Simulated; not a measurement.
## F_i (void) (0) in a 54-atom cell of SrO (Fm-3m)

How does the lattice of SrO (Fm-3m) respond to F_i (void) at charge 0, and which states lie at the filling edge? The model is a cell of 54 host atoms with 1 F put in.

Main program and level: unnamed code; plane-wave PAW DFT, r2SCAN; relaxation and single points of a defect supercell.

## Step 1: The starting structure

The cell holds 55 atoms: 27 Sr, 27 O and 1 F. Cell: a = 10.947 Å, b = 10.947 Å, c = 10.947 Å, α = 60.0°, β = 60.0°, γ = 60.0°. It derives from SrO (space group Fm-3m). Nearest the centre at fractional (0.250, 0.250, 0.917): F55 at 0.00 Å, O26 at 2.23 Å, Sr1 at 2.23 Å, Sr11 at 2.23 Å, O20 at 2.23 Å, Sr23 at 2.23 Å, O8 at 2.23 Å, O30 at 2.23 Å.

Known beforehand: the electronic dielectric constant, 3.86, and the static one, 21.43, computed on the host (DFPT, PBEsol, on the r2SCAN cell), and a cell off the functional's own equilibrium shifts the ionic part.

The cell's shortest repeat is 10.9 Å.

Spin is on, and the cell's moment is fixed at 1 μB.

## Step 2: Relaxing the atoms, r2SCAN

Each atom starts 0.05 Å or so off its site in a random direction: a symmetric start keeps its symmetry, and would miss off-centre moves and Jahn–Teller distortions. Forces are taken at one point at (¼, ¼, ¼). The electron count is odd, so at least one spin is unpaired; this run locks the moment at 1 μB.

File q0_M1.relax/input.yaml:

```yaml
crystal:
  lattice:
    - [0.0, 7.74040792, 7.74040792]
    - [7.74040792, 0.0, 7.74040792]
    - [7.74040792, 7.74040792, 0.0]
  atoms:
    - { symbol: Sr, position: [0.16666667, 0.16666667, 0.16666667] }
    - { symbol: O, position: [0.0, 0.0, 0.0] }
    - { symbol: Sr, position: [0.16666667, 0.16666667, 0.5] }
    - { symbol: O, position: [0.0, 0.0, 0.33333333] }
    - { symbol: Sr, position: [0.16666667, 0.16666667, 0.83333333] }
    - { symbol: O, position: [0.0, 0.0, 0.66666667] }
    - { symbol: Sr, position: [0.16666667, 0.5, 0.16666667] }
    - { symbol: O, position: [0.0, 0.33333333, 0.0] }
    - { symbol: Sr, position: [0.16666667, 0.5, 0.5] }
    - { symbol: O, position: [0.0, 0.33333333, 0.33333333] }
    - { symbol: Sr, position: [0.16666667, 0.5, 0.83333333] }
    - { symbol: O, position: [0.0, 0.33333333, 0.66666667] }
    - { symbol: Sr, position: [0.16666667, 0.83333333, 0.16666667] }
    - { symbol: O, position: [0.0, 0.66666667, 0.0] }
    - { symbol: Sr, position: [0.16666667, 0.83333333, 0.5] }
    - { symbol: O, position: [0.0, 0.66666667, 0.33333333] }
    - { symbol: Sr, position: [0.16666667, 0.83333333, 0.83333333] }
    - { symbol: O, position: [0.0, 0.66666667, 0.66666667] }
    - { symbol: Sr, position: [0.5, 0.16666667, 0.16666667] }
    - { symbol: O, position: [0.33333333, 0.0, 0.0] }
    - { symbol: Sr, position: [0.5, 0.16666667, 0.5] }
    - { symbol: O, position: [0.33333333, 0.0, 0.33333333] }
    - { symbol: Sr, position: [0.5, 0.16666667, 0.83333333] }
    - { symbol: O, position: [0.33333333, 0.0, 0.66666667] }
    - { symbol: Sr, position: [0.5, 0.5, 0.16666667] }
    - { symbol: O, position: [0.33333333, 0.33333333, 0.0] }
    - { symbol: Sr, position: [0.5, 0.5, 0.5] }
    - { symbol: O, position: [0.33333333, 0.33333333, 0.33333333] }
    - { symbol: Sr, position: [0.5, 0.5, 0.83333333] }
    - { symbol: O, position: [0.33333333, 0.33333333, 0.66666667] }
    - { symbol: Sr, position: [0.5, 0.83333333, 0.16666667] }
    - { symbol: O, position: [0.33333333, 0.66666667, 0.0] }
    - { symbol: Sr, position: [0.5, 0.83333333, 0.5] }
    - { symbol: O, position: [0.33333333, 0.66666667, 0.33333333] }
    - { symbol: Sr, position: [0.5, 0.83333333, 0.83333333] }
    - { symbol: O, position: [0.33333333, 0.66666667, 0.66666667] }
    - { symbol: Sr, position: [0.83333333, 0.16666667, 0.16666667] }
    - { symbol: O, position: [0.66666667, 0.0, 0.0] }
    - { symbol: Sr, position: [0.83333333, 0.16666667, 0.5] }
    - { symbol: O, position: [0.66666667, 0.0, 0.33333333] }
    - { symbol: Sr, position: [0.83333333, 0.16666667, 0.83333333] }
    - { symbol: O, position: [0.66666667, 0.0, 0.66666667] }
    - { symbol: Sr, position: [0.83333333, 0.5, 0.16666667] }
    - { symbol: O, position: [0.66666667, 0.33333333, 0.0] }
    - { symbol: Sr, position: [0.83333333, 0.5, 0.5] }
    - { symbol: O, position: [0.66666667, 0.33333333, 0.33333333] }
    - { symbol: Sr, position: [0.83333333, 0.5, 0.83333333] }
    - { symbol: O, position: [0.66666667, 0.33333333, 0.66666667] }
    - { symbol: Sr, position: [0.83333333, 0.83333333, 0.16666667] }
    - { symbol: O, position: [0.66666667, 0.66666667, 0.0] }
    - { symbol: Sr, position: [0.83333333, 0.83333333, 0.5] }
    - { symbol: O, position: [0.66666667, 0.66666667, 0.33333333] }
    - { symbol: Sr, position: [0.83333333, 0.83333333, 0.83333333] }
    - { symbol: O, position: [0.66666667, 0.66666667, 0.66666667] }
    - { symbol: F, position: [0.25, 0.25, 0.916667] }
  host:
    repeats: [3, 3, 3]
    atoms:
      - { symbol: Sr, position: [0.5, 0.5, 0.5] }
      - { symbol: O, position: [0.0, 0.0, 0.0] }
basis:
  ecutwfc: 500
  xc_grid: 2
hamiltonian:
  xc: r2scan
  pseudopotentials: { kind: paw, paw: { folder: soft_1 } }
kpoints:
  mp_grid: { grid: [1, 1, 1], shift: [0.25, 0.25, 0.25] }
magnetization:
  spin_polarized: true
  initial_magnetization: 1
  spin_locking: { lock_magnetization: hard }
scf:
  occupations: { method: fixed }
  max_iter: 100
output:
  forces: true
  charged_corrections:
    epsilon: 3.86
    static_epsilon: 21.43
    defect_position: [0.25, 0.25, 0.916667]
relax:
  f_tol: 0.02
  max_steps: 80
  random_displacement: { amplitude: 0.05, seed: 4598 }
checkpoint:
  write: "../q0_M1.relax.run"
  compress: false
  write_wavefunctions: true
  write_every: 100000
```

Run with:

```console
dft run input.yaml --threads 4 --pin off --max-ram 7536MiB --backend cpu --events-out ev --progress --plain --runs-dir out
```

Numbers of over 12 decimals in the logs are rounded to 6 here.

Output:

```text
[... repeated set-up lines and file paths are left out, and long positions are rounded to six places ...]
Warning: This run holds its total moment fixed (magnetization.spin_locking.lock_magnetization: hard) and mixes its density by anderson or broyden (scf.mixing.algorithm, typed or taken by auto). [...]
Engine: dft, aarch64-unknown-linux-gnu
Pseudopotentials: kind: paw
Pseudopotential: Sr, paw, valence charge 10, recommended cutoff 500 eV (meta_gga), soft_1/Sr.paw
Pseudopotential: O, paw, valence charge 6, recommended cutoff 500 eV (meta_gga), soft_1/O.paw
Pseudopotential: F, paw, valence charge 7, recommended cutoff 500 eV (meta_gga), soft_1/F.paw
Functional definition: r2SCAN
  parameter k0 = 0.174
  parameter k1 = 0.065
  parameter a1 = 4.9479
  exchange = r2scan_x(k0 = k0, k1 = k1, a1 = a1)
  correlation = r2scan_c
Crystal: 55 atoms, lattice volume = 927.516 Å³
Basis set: ecut = 500 eV, 23505 PW (Γ), exchange–correlation on 160×160×160 points (8 copies of the dense FFT grid, shifted against one another)
Bands: 275, of which v1, the nominal top of the filled ones, is band 220 counted from 1 (219 counted from 0)
Symmetry: 1 space group operations
k-points: 1
Non-local potential: Sr, projectors of the file, l = 0: 3, l = 1: 2, l = 2: 2
Non-local potential: O, projectors of the file, l = 0: 2, l = 1: 2, l = 2: 1
Non-local potential: F, projectors of the file, l = 0: 2, l = 1: 2, l = 2: 1
PAW form: soft (Blöchl's): semilocal exchange-correlation on the pseudo side does not see the compensation charge
PAW frozen core: Sr, regenerated for the run's functional (the file was generated under x = pbe(κ = 0.804, μ = 0.219515), c = pbe(β = 0.066725))
PAW frozen core: O, regenerated for the run's functional (the file was generated under x = pbe(κ = 0.804, μ = 0.219515), c = pbe(β = 0.066725))
PAW frozen core: F, regenerated for the run's functional (the file was generated under x = pbe(κ = 0.804, μ = 0.219515), c = pbe(β = 0.066725))
PAW one-centre angular grid: Sr, 302 points (default); XC on 160 Gauss nodes
PAW one-centre angular grid: O, 302 points (default); XC on 160 Gauss nodes
PAW one-centre angular grid: F, 302 points (default); XC on 160 Gauss nodes
Initial density: superposition of atomic densities (chi_scale 0.1, normalization cell, long waves kept (reshape's long-wave potential 0.51 eV rms))
Starting moments: Σ|m| = 1 μB on 55 of 55 sites
Initial wavefunctions: pseudopotential atomic-orbital guess
Functional: x = r2scan, c = r2scan; τ floored in thin density (d = 2e-4 eV/Å³)
SCF iter   1: F=—  HF=-112263.834391 eV  |F-HF|=—  |Δ(HF+E_count)|=         —  Δρ=8.07e-2 (↑8.07e-2 ↓8.02e-2)  dr2=4.13e2  dr2_τ=2.15e0  dr2_m=8.91e-3  M=1.000 μB ∫|m|=1.009 μB  β_m=1.20  ethr=3.10e-3  ⟨swp⟩=14.0  Hψ=3238  notcnv=0  defer=102
preconditioner: auto → Resta (q_TF=auto, 2.409 Å⁻¹)  ε∞=3.3  [insulator: Δε(μ)=0.079 eV  Ē_g=15.882 eV  n_scr=228 (ndim 8)  ℏωp=23.9 eV  f_vac=0.000  ε∞_Penn≈3.3]
spin=Collinear: Resta preconditioning applied to the charge; magnetization (m = ρ↑ − ρ↓) channel mixes plain (no charge-response kernel on spin).
SCF iter   2: F=—  HF=-112240.159270 eV  |F-HF|=—  |Δ(HF+E_count)|=    2.37e1  Δρ=3.37e-2 (↑3.28e-2 ↓3.37e-2)  dr2=3.07e1  dr2_τ=1.58e0  dr2_m=9.88e-2  M=1.000 μB ∫|m|=1.085 μB  β_m=1.20  ethr=3.10e-3  ⟨swp⟩=6.0  Hψ=2226  notcnv=0  defer=105  κ⁻¹=1.0e0(r=1)
SCF iter   3: F=—  HF=-112236.658318 eV  |F-HF|=—  |Δ(HF+E_count)|=    3.50e0  Δρ=2.20e-2 (↑1.97e-2 ↓2.20e-2)  dr2=1.31e1  dr2_τ=1.51e-1  dr2_m=3.53e-1  M=1.000 μB ∫|m|=1.176 μB  β_m=1.20  ethr=3.10e-3  ⟨swp⟩=2.5  Hψ=991  notcnv=0  defer=102  κ⁻¹=1.2e-2(r=2)
SCF iter   4: F=—  HF=-112236.197125 eV  |F-HF|=—  |Δ(HF+E_count)|=   4.61e-1  Δρ=1.96e-2 (↑1.25e-2 ↓1.96e-2)  dr2=8.18e0  dr2_τ=1.16e-1  dr2_m=6.22e-1  M=1.000 μB ∫|m|=1.248 μB  β_m=1.20  ethr=2.98e-3  ⟨swp⟩=2.5  Hψ=980  notcnv=0  defer=105  κ⁻¹=8.6e-3(r=3)
SCF iter   5: F=—  HF=-112236.345231 eV  |F-HF|=—  |Δ(HF+E_count)|=   1.48e-1  Δρ=1.89e-2 (↑8.54e-3 ↓1.89e-2)  dr2=6.20e0  dr2_τ=9.96e-2  dr2_m=7.03e-1  M=1.000 μB ∫|m|=1.300 μB  β_m=1.20  ethr=1.86e-3  ⟨swp⟩=2.5  Hψ=977  notcnv=0  defer=105  κ⁻¹=6.9e-3(r=4)
SCF iter   6: F=—  HF=-112236.546695 eV  |F-HF|=—  |Δ(HF+E_count)|=   2.01e-1  Δρ=1.23e-2 (↑6.53e-3 ↓1.23e-2)  dr2=3.16e0  dr2_τ=4.07e-2  dr2_m=2.40e-1  M=1.000 μB ∫|m|=1.263 μB  β_m=1.20  ethr=1.41e-3  ⟨swp⟩=2.0  Hψ=974  notcnv=0  defer=106  κ⁻¹=3.6e-3(r=5)
SCF iter   7: F=—  HF=-112236.667435 eV  |F-HF|=—  |Δ(HF+E_count)|=   1.21e-1  Δρ=9.66e-3 (↑5.62e-3 ↓9.66e-3)  dr2=1.94e0  dr2_τ=2.76e-2  dr2_m=1.46e-1  M=1.000 μB ∫|m|=1.260 μB  β_m=1.20  ethr=7.20e-4  ⟨swp⟩=2.5  Hψ=866  notcnv=0  defer=107  κ⁻¹=1.2e-3(r=6)
SCF iter   8: F=—  HF=-112236.981823 eV  |F-HF|=—  |Δ(HF+E_count)|=   3.14e-1  Δρ=1.65e-2 (↑3.96e-3 ↓1.65e-2)  dr2=3.74e0  dr2_τ=6.37e-2  dr2_m=5.64e-1  M=1.000 μB ∫|m|=1.284 μB  β_m=1.20  ethr=4.42e-4  ⟨swp⟩=3.0  Hψ=849  notcnv=0  defer=107  κ⁻¹=2.8e-4(r=7)
SCF iter   9: F=—  HF=-112236.917894 eV  |F-HF|=—  |Δ(HF+E_count)|=   6.39e-2  Δρ=1.07e-2 (↑3.55e-3 ↓1.07e-2)  dr2=1.59e0  dr2_τ=2.63e-2  dr2_m=2.21e-1  M=1.000 μB ∫|m|=1.256 μB  β_m=1.20  ethr=4.42e-4  ⟨swp⟩=2.0  Hψ=783  notcnv=0  defer=106  κ⁻¹=2.0e-4(r=8)
SCF iter  10: F=—  HF=-112236.939841 eV  |F-HF|=—  |Δ(HF+E_count)|=   2.19e-2  Δρ=1.01e-2 (↑2.27e-3 ↓1.01e-2)  dr2=1.25e0  dr2_τ=2.36e-2  dr2_m=2.28e-1  M=1.000 μB ∫|m|=1.239 μB  β_m=1.20  ethr=3.62e-4  ⟨swp⟩=2.5  Hψ=846  notcnv=0  defer=107  κ⁻¹=3.4e-3(r=8)
SCF iter  11: F=—  HF=-112236.936315 eV  |F-HF|=—  |Δ(HF+E_count)|=   3.53e-3  Δρ=8.10e-3 (↑9.77e-4 ↓8.10e-3)  dr2=8.54e-1  dr2_τ=1.35e-2  dr2_m=1.38e-1  M=1.000 μB ∫|m|=1.226 μB  β_m=1.20  ethr=2.84e-4  ⟨swp⟩=2.0  Hψ=977  notcnv=0  defer=107  κ⁻¹=1.5e-3(r=8)
SCF iter  12: F=—  HF=-112236.944025 eV  |F-HF|=—  |Δ(HF+E_count)|=   7.71e-3  Δρ=1.36e-2 (↑8.77e-4 ↓1.36e-2)  dr2=2.49e0  dr2_τ=3.82e-2  dr2_m=3.96e-1  M=1.000 μB ∫|m|=1.260 μB  β_m=1.20  ethr=1.95e-4  ⟨swp⟩=2.0  Hψ=458  notcnv=0  defer=104  κ⁻¹=1.7e-3(r=8)
SCF iter  13: F=—  HF=-112236.938075 eV  |F-HF|=—  |Δ(HF+E_count)|=   5.95e-3  Δρ=1.04e-2 (↑6.31e-4 ↓1.04e-2)  dr2=1.45e0  dr2_τ=2.25e-2  dr2_m=2.33e-1  M=1.000 μB ∫|m|=1.240 μB  β_m=1.20  ethr=1.95e-4  ⟨swp⟩=1.5  Hψ=457  notcnv=0  defer=104  κ⁻¹=1.5e-3(r=8)
SCF iter  14: F=—  HF=-112236.934699 eV  |F-HF|=—  |Δ(HF+E_count)|=   3.38e-3  Δρ=1.06e-2 (↑4.69e-4 ↓1.06e-2)  dr2=1.52e0  dr2_τ=2.26e-2  dr2_m=2.38e-1  M=1.000 μB ∫|m|=1.240 μB  β_m=1.20  ethr=1.95e-4  ⟨swp⟩=1.0  Hψ=456  notcnv=0  defer=104  κ⁻¹=4.6e-4(r=8)
[...]
relax step   9: F+E_penalty+E_count = -112238.57779862 eV  Δ(F+E_penalty+E_count) = -1.375e-3 eV  max|allowed force component| = 2.123e-2 eV/Å  Δτ_max = 0.0276 Å  (10 SCF iters, accepted)
SCF iter   1: F=—  HF=-112238.572327 eV  |F-HF|=—  |Δ(HF+E_count)|=         —  Δρ=6.17e-4 (↑2.88e-4 ↓6.17e-4)  dr2=4.11e-3  dr2_τ=4.73e-3  dr2_m=7.21e-4  M=1.000 μB ∫|m|=1.168 μB  β_m=1.20  ethr=2.92e-5  ⟨swp⟩=5.0  Hψ=1147  notcnv=0  defer=107
SCF iter   2: F=—  HF=-112238.576635 eV  |F-HF|=—  |Δ(HF+E_count)|=   4.31e-3  Δρ=2.44e-4 (↑2.44e-4 ↓2.36e-4)  dr2=1.57e-3  dr2_τ=1.98e-5  dr2_m=7.41e-6  M=1.000 μB ∫|m|=1.167 μB  β_m=1.20  ethr=9.36e-7  ⟨swp⟩=2.5  Hψ=1028  notcnv=0  defer=107  κ⁻¹=1.0e0(r=1)
SCF iter   3: F=—  HF=-112238.576442 eV  |F-HF|=—  |Δ(HF+E_count)|=   1.93e-4  Δρ=1.61e-4 (↑1.45e-4 ↓1.61e-4)  dr2=5.21e-4  dr2_τ=9.11e-6  dr2_m=7.22e-6  M=1.000 μB ∫|m|=1.166 μB  β_m=1.20  ethr=3.57e-7  ⟨swp⟩=2.0  Hψ=758  notcnv=0  defer=107  κ⁻¹=6.8e-2(r=2)
SCF iter   4: F=—  HF=-112238.576358 eV  |F-HF|=—  |Δ(HF+E_count)|=   8.40e-5  Δρ=7.76e-5 (↑7.58e-5 ↓7.76e-5)  dr2=1.34e-4  dr2_τ=2.04e-6  dr2_m=3.41e-7  M=1.000 μB ∫|m|=1.167 μB  β_m=1.20  ethr=1.19e-7  ⟨swp⟩=2.0  Hψ=758  notcnv=0  defer=106  κ⁻¹=1.1e-2(r=3)
SCF iter   5: F=—  HF=-112238.576376 eV  |F-HF|=—  |Δ(HF+E_count)|=   1.73e-5  Δρ=4.03e-5 (↑3.20e-5 ↓4.03e-5)  dr2=2.46e-5  dr2_τ=8.02e-7  dr2_m=1.94e-6  M=1.000 μB ∫|m|=1.167 μB  β_m=1.20  ethr=3.05e-8  ⟨swp⟩=2.5  Hψ=838  notcnv=0  defer=100  κ⁻¹=2.1e-3(r=4)
SCF iter   6: F=—  HF=-112238.578136 eV  |F-HF|=—  |Δ(HF+E_count)|=   1.76e-3  Δρ=2.00e-5 (↑1.97e-5 ↓2.00e-5)  dr2=8.19e-6  dr2_τ=1.31e-7  dr2_m=5.33e-8  M=1.000 μB ∫|m|=1.167 μB  β_m=1.20  ethr=5.60e-9  ⟨swp⟩=2.0  Hψ=826  notcnv=0  defer=100  κ⁻¹=5.9e-4(r=5)
SCF iter   7: F=—  HF=-112238.578138 eV  |F-HF|=—  |Δ(HF+E_count)|=   1.42e-6  Δρ=1.27e-5 (↑8.67e-6 ↓1.27e-5)  dr2=2.97e-6  dr2_τ=4.90e-8  dr2_m=1.74e-7  M=1.000 μB ∫|m|=1.167 μB  β_m=1.20  ethr=1.87e-9  ⟨swp⟩=2.5  Hψ=821  notcnv=0  defer=100  κ⁻¹=1.4e-4(r=6)
SCF iter   8: F=—  HF=-112238.578138 eV  |F-HF|=—  |Δ(HF+E_count)|=   2.30e-7  Δρ=4.16e-6 (↑3.34e-6 ↓4.16e-6)  dr2=3.89e-7  dr2_τ=7.95e-9  dr2_m=1.39e-8  M=1.000 μB ∫|m|=1.167 μB  β_m=1.20  ethr=6.77e-10  ⟨swp⟩=2.5  Hψ=822  notcnv=0  defer=100  κ⁻¹=4.3e-5(r=7)
SCF iter   9: F=-112238.578138 eV  HF=-112238.578138 eV  |F-HF|=2.32e-8  |Δ(HF+E_count)|=   6.83e-8  Δρ=2.33e-6 (↑2.24e-6 ↓2.33e-6)  dr2=8.40e-8  dr2_τ=2.14e-9  dr2_m=9.72e-10  M=1.000 μB ∫|m|=1.167 μB  ethr=2.28e-11  ⟨swp⟩=3.0  Hψ=1917  notcnv=0
SCF 10 converged in 9 iterations: F = -112238.578138 eV  dr2 = 8.40e-8
relax step  10: F+E_penalty+E_count = -112238.57813785 eV  Δ(F+E_penalty+E_count) = -3.392e-4 eV  max|allowed force component| = 1.257e-2 eV/Å  Δτ_max = 0.0123 Å  (9 SCF iters, accepted)
NSCF: frozen V_eff on 1 k-points
the band table was solved once a step of the walk had ended and its energy, with any forces and stress, was formed, with the checks that follow a solve (2987 applications of the Hamiltonian). They found nothing against the state; [...]
iter 1 solved again at ethr=1.92e-11 eV; its pass at ethr=3.10e-3 eV (dr2=8.42e-8 eV) is discarded
SCF iter   1: F=—  HF=-112238.578138 eV  |F-HF|=—  |Δ(HF+E_count)|=         —  Δρ=2.33e-6 (↑2.24e-6 ↓2.33e-6)  dr2=8.42e-8  dr2_τ=2.14e-9  dr2_m=9.68e-10  M=1.000 μB ∫|m|=1.167 μB  β_m=1.20  ethr=1.92e-11  ⟨swp⟩=1.0  Hψ=1532  notcnv=0
SCF iter   2: F=-112238.578138 eV  HF=-112238.578138 eV  |F-HF|=1.59e-8  |Δ(HF+E_count)|=   1.49e-8  Δρ=1.70e-6 (↑1.64e-6 ↓1.70e-6)  dr2=4.80e-8  dr2_τ=1.15e-9  dr2_m=1.15e-10  M=1.000 μB ∫|m|=1.167 μB  ethr=1.92e-11  ⟨swp⟩=3.0  Hψ=1224  notcnv=0
SCF 11 converged in 2 iterations: F = -112238.578138 eV  dr2 = 4.80e-8
NSCF: frozen V_eff on 1 k-points
the band table was solved once a step of the walk had ended and its energy, with any forces and stress, was formed, with the checks that follow a solve (1953 applications of the Hamiltonian). They found nothing against the state; [...]
SCF converged after 2 iterations
Stability not checked: this state was not tested for a lower state beside it, because the mixer in use, unlike msr1, does not test its closes by its own steps (another_mixer; see scf.mixing.algorithm and scf.lower_state_search)
Magnetization: 1.0000 μB (220.0000 up, 219.0000 down)
Absolute magnetization: 1.1664 μB (∫|ρ↑−ρ↓|, with the PAW one-centre terms)
Spin contamination: 0.0068 ħ² per cell (⟨S²⟩ above its minimum at these occupations)
Per-site moments (μB) at R_I (Å): [(-0.00103892, 0.940452), (0.0014103, 1.038319), (2.841487750763936e-5, 1.060263), [... 52 left out ...]
Free energy (F): -112238.578138 eV
Harris-Foulkes:  -112238.578138 eV  (|F-HF|=1.59e-8)
Internal energy: -112238.578138 eV  (E = F + TS)
E sigma→0 (E₀):  -112238.578138 eV
Fermi energy:    7.616139 (↑ 7.573169, ↓ 7.616139) eV
--- Per-component energies (eV) ---
  E_band       = -1909.914736
  E_kinetic    = 11161.599821
  E_local      = -24535.919485  (includes V_loc(G=0)·N_el)
  E_nonlocal   = 7765.199397
  E_hartree    = 6641.136630
  E_xc         = -6507.563815
  E_vxc        = -7562.478484  (∫ρ·V_xc dr)
  E_paw        = -77868.767656  (= ΣΔE_a)
  E_vpaw       = -2455.300657  (= ΣTr[D̂ρ^β])
  E_aug_tail   = 0.007712  (compensation charges beyond the density's cutoff)
  E_vtau       = 434.703607  (kinetic-family band-sum trace: ∫τ·v_τ [+ j·A + Jᵃ·Aᵃ] dr)
  E_ewald      = -28889.433962
  E_core_change = -4.836779  (= ΣΔE_core)
  E_smearing   = -0.000000  (= −TS)
  E_closure    = -0.000000  (closes the sum)
  Σ components = -112238.578138   (vs F -112238.578138, Δ=0.00e0)
--- Forces (eV/Å), atoms counted from 1 ---
  atom   1  Sr    -0.00294375    -0.00581736     0.00700700
  atom   2  O     -0.00030629    -0.00080586    -0.00062605
  [... 2 atoms left out ...]
  atom   5  Sr     0.00826740     0.00326163    -0.00050990
  [... 2 atoms left out ...]
  atom   8  O      0.00152833    -0.00486607    -0.00004299
  [... 1 atom left out ...]
  atom  10  O      0.00006903     0.00111337    -0.00047578
  atom  11  Sr     0.00077521     0.00574533    -0.00184107
  [... 8 atoms left out ...]
  atom  20  O      0.00446346    -0.00342925     0.01261132
  [... 2 atoms left out ...]
  atom  23  Sr     0.00879665     0.00118750    -0.00173479
  [... 2 atoms left out ...]
  atom  26  O      0.00086838     0.00105572     0.00244723
  [... 3 atoms left out ...]
  atom  30  O      0.00161750     0.00211227    -0.00390510
  [... 24 atoms left out ...]
  atom  55  F     -0.01242283    -0.00656348    -0.00421438
  max |Σ_I F_I| component: 4.66e-3 eV/Å
--- Band table (eV) ---
  k-point 0 ↑: bands = ["-25.8295", "-25.7842", "-25.7734", "-25.7326", [... 267 left out ...] "15.6966", "15.7094", "15.8895", "15.9560"]
  k-point 0 ↓: bands = ["-25.8301", "-25.7856", "-25.7749", "-25.7330", [... 267 left out ...] "15.7114", "15.7217", "15.8962", "15.9603"]
--- Relaxed structure (10 steps of the walk, 9 accepted, 0 SCFs on fresh bases) ---
  F+E_penalty+E_count = -112238.57813785 eV   max|allowed force component| = 1.257e-2 eV/Å
  atoms:
    - { symbol: Sr, position: [0.159419, 0.167352, 0.180936] }
    - { symbol: O, position: [3.921613048325128e-5, 0.001118, -0.001497] }
    [... 2 atoms left out ...]
    - { symbol: Sr, position: [0.158250, 0.167665, 0.824971] }
    [... 2 atoms left out ...]
    - { symbol: O, position: [-0.025895, 0.346895, 0.005963] }
    [... 1 atom left out ...]
    - { symbol: O, position: [-0.001511, 0.334463, 0.334775] }
    - { symbol: Sr, position: [0.170581, 0.487248, 0.837430] }
    [... 8 atoms left out ...]
    - { symbol: O, position: [0.346625, -0.038090, 0.013623] }
    [... 2 atoms left out ...]
    - { symbol: Sr, position: [0.513949, 0.167481, 0.826206] }
    [... 2 atoms left out ...]
    - { symbol: O, position: [0.339633, 0.345670, 0.006410] }
    [... 3 atoms left out ...]
    - { symbol: O, position: [0.339245, 0.346928, 0.640781] }
    [... 24 atoms left out ...]
    - { symbol: F, position: [0.262875, 0.208442, 0.929893] }
```

The job ended after 7.7 min (4 threads of Arm Neoverse V2, shared host; peak memory 3.9 GiB).

[end of part 1 of 2]

[Logs are printed without paths, hosts, clocks, repeated set-up lines and the standing remarks that a program may print on its own settings, such as how far it seeks lower states.]

[Hosts, paths, dates, database ids (printed as entryN), source tags and the programs' standing remarks are cut or masked in the printed files.]

[A defect's name tells the site on which it was built; relaxed atoms can leave that site.]

[For some hosts the program warned that the k-mesh of the response run may be too coarse for force constants and the static dielectric constant; such warnings are not shown here.]
